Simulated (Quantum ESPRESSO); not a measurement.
## AlN: electronic free energy of the static lattice less the lowest against volume, fitted and tested on a withheld row

System: AlN, 1 Al and 1 N in the cell, space group F-43m. From the study “AlN (F-43m): the optical phonon under strain”.

Method: DFT LDA, scalar-relativistic, plane waves, JTH PAW pseudopotentials (Quantum ESPRESSO 7.5). Settings shared by all rows: cutoff 60 Ry, 8×8×8 k-mesh, fixed occupations, SCF threshold 1.00e-12 Ry.

Each row is one run; the cell is scaled evenly and the fractional positions agree within 0.0002.

Results; the value marked ? is withheld (times on 4 MPI ranks of Arm Neoverse V1, shared host):

| volume (Å³/atom) | electronic free energy of the static lattice less the lowest (meV/atom) | time |
| --- | --- | --- |
| 9.5896 | 28.06 | 2.3 s |
| 9.8957 | 6.95 | 2.4 s |
| 10.202 | 0.00 | 2.5 s |
| 10.508 | ? | 2.5 s |
| 10.814 | 21.07 | 2.6 s |

Choose a law, fit it, and give the withheld electronic free energy of the static lattice less the lowest (volume = 10.508 Å³/atom).

**Law.** Energy against volume follows the Birch–Murnaghan form, which is a polynomial in the Eulerian strain: second order (which fixes B′ at 4), a parabola in t = (V/10.202)^(−2/3) − 1. In symbols, E = c0 + c1 t + c2 t², with electronic free energy of the static lattice less the lowest in meV/atom.

**Fit.** Least squares on 4 rows gives c0 = 0.0074011, c1 = 25.8255 and c2 = 15191.4.

| volume (Å³/atom) | t | computed | fit | computed − fit |
| --- | --- | --- | --- | --- |
| 9.5896 | 0.042133 | 28.06 | 28.063 | -0.003 |
| 9.8957 | 0.02053 | 6.95 | 6.941 | 0.009 |
| 10.202 | 0 | 0.00 | 0.007 | -0.007 |
| 10.814 | -0.038094 | 21.07 | 21.069 | 0.001 |

The slope vanishes at t = -8.50e-4, so the minimum lies at V = 10.202 × (1 + t)^(−3/2) = 10.22 Å³/atom. There B = V d²E/dV² = (4/9)(1 + t)² (d²E/dt²) / V = 211 GPa.

**Prediction.** At volume = 10.508 Å³/atom, t = -0.019509, so the law predicts 5.286 meV/atom. The computed value is 5.26 meV/atom, 0.026 below the prediction. The row lies between fitted rows, so this is an interpolation.

[Hosts, paths, dates, database ids (printed as entryN), source tags and the programs' standing remarks are cut or masked in the printed files.]
